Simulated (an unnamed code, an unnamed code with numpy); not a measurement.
## CuI: pressure against V/V0, fitted and tested on a withheld row

System: CuI, 2 Cu and 2 I in the cell, space group P6_3mc. Cell as run: a = 4.131, b = 4.131, c = 6.812 Å, angles 90.0, 90.0, 120.0°, 4 atoms. From the study “CuI: band edges against volume”.

Method: DFT LDA, scalar-relativistic, plane waves, PAW (unnamed code). Settings shared by all rows: cutoff 420 eV, 9×9×4 k-mesh. A parabola through the 4 points from -2.8 to 4.1 GPa with the conduction minimum at Γ gives a gap of 1.27 eV and a slope of 55 meV/GPa at zero pressure. Semilocal functionals usually give gaps that are too small, and light masses that are too light along with them. Spin–orbit coupling is left out, which can shift and split bands of the heavier elements.

The table, with one value held back:

```
V/V0  pressure (GPa)
0.85           13.80
 0.9            7.76
0.94               ?
0.97            1.85
1.03           -1.54
1.06           -2.83
```

**Question.** Fit the rows given and predict the pressure at V/V0 = 0.94.

**Law.** The bulk modulus is B = −dP/d ln V, and it changes with volume, so the pressure is fitted as a parabola in u = ln(V/0.97). In symbols, P = c0 + c1 u + c2 u², with pressure in GPa.

**Fit.** Least squares on 5 rows gives c0 = 1.8127, c1 = -67.3244 and c2 = 175.439.

```
V/V0          u  computed     fit  computed − fit
0.85   -0.13206     13.80  13.763           0.037
 0.9  -0.074901      7.76   7.840          -0.080
0.97          0      1.85   1.813           0.037
1.03   0.060018     -1.54  -1.596           0.056
1.06   0.088728     -2.83  -2.780          -0.050
```

At V = 0.97, where u = 0, the slope gives B = −dP/d ln V = 67.3 GPa. The fit crosses zero pressure at u = 0.0291, V = 0.9987.

**Prediction.** At V/V0 = 0.94, u = -0.031416, so the law predicts 4.101 GPa. The computed value is 4.08 GPa, 0.021 below the prediction (0.5 % of it). The row lies between fitted rows, so this is an interpolation. The miss is smaller than the rms residual of the fit, 0.054.

Wall times in the study that this comes from, which may hold more runs than are used here (unnamed code, LDA, CuI, 4 atoms, cutoff 420 eV), all on 4 threads of Arm Neoverse V2, shared host:

| run | k-mesh | dense mesh | runs | wall time |
| --- | --- | --- | --- | --- |
| SCF | 6×6×4 | – | 1 | 2.3 s |
| cell relaxation | 9×9×4 | – | 9 | 8.2 to 23 s each |
| SCF, dense-mesh levels and bands, from a saved state | 9×9×4 | 12×12×6 | 6 | 11 to 13 s each |
| SCF and states at listed k-points, from a saved state | 9×9×4 | – | 14 | 4.3 to 18 s each |

[Launcher and loader lines and one remark on files are left out of these logs.]

[Logs are printed without paths, hosts, clocks, repeated set-up lines and the standing remarks that a program may print on its own settings, such as how far it seeks lower states.]

[Hosts, paths, dates, database ids (printed as entryN), source tags and the programs' standing remarks are cut or masked in the printed files.]
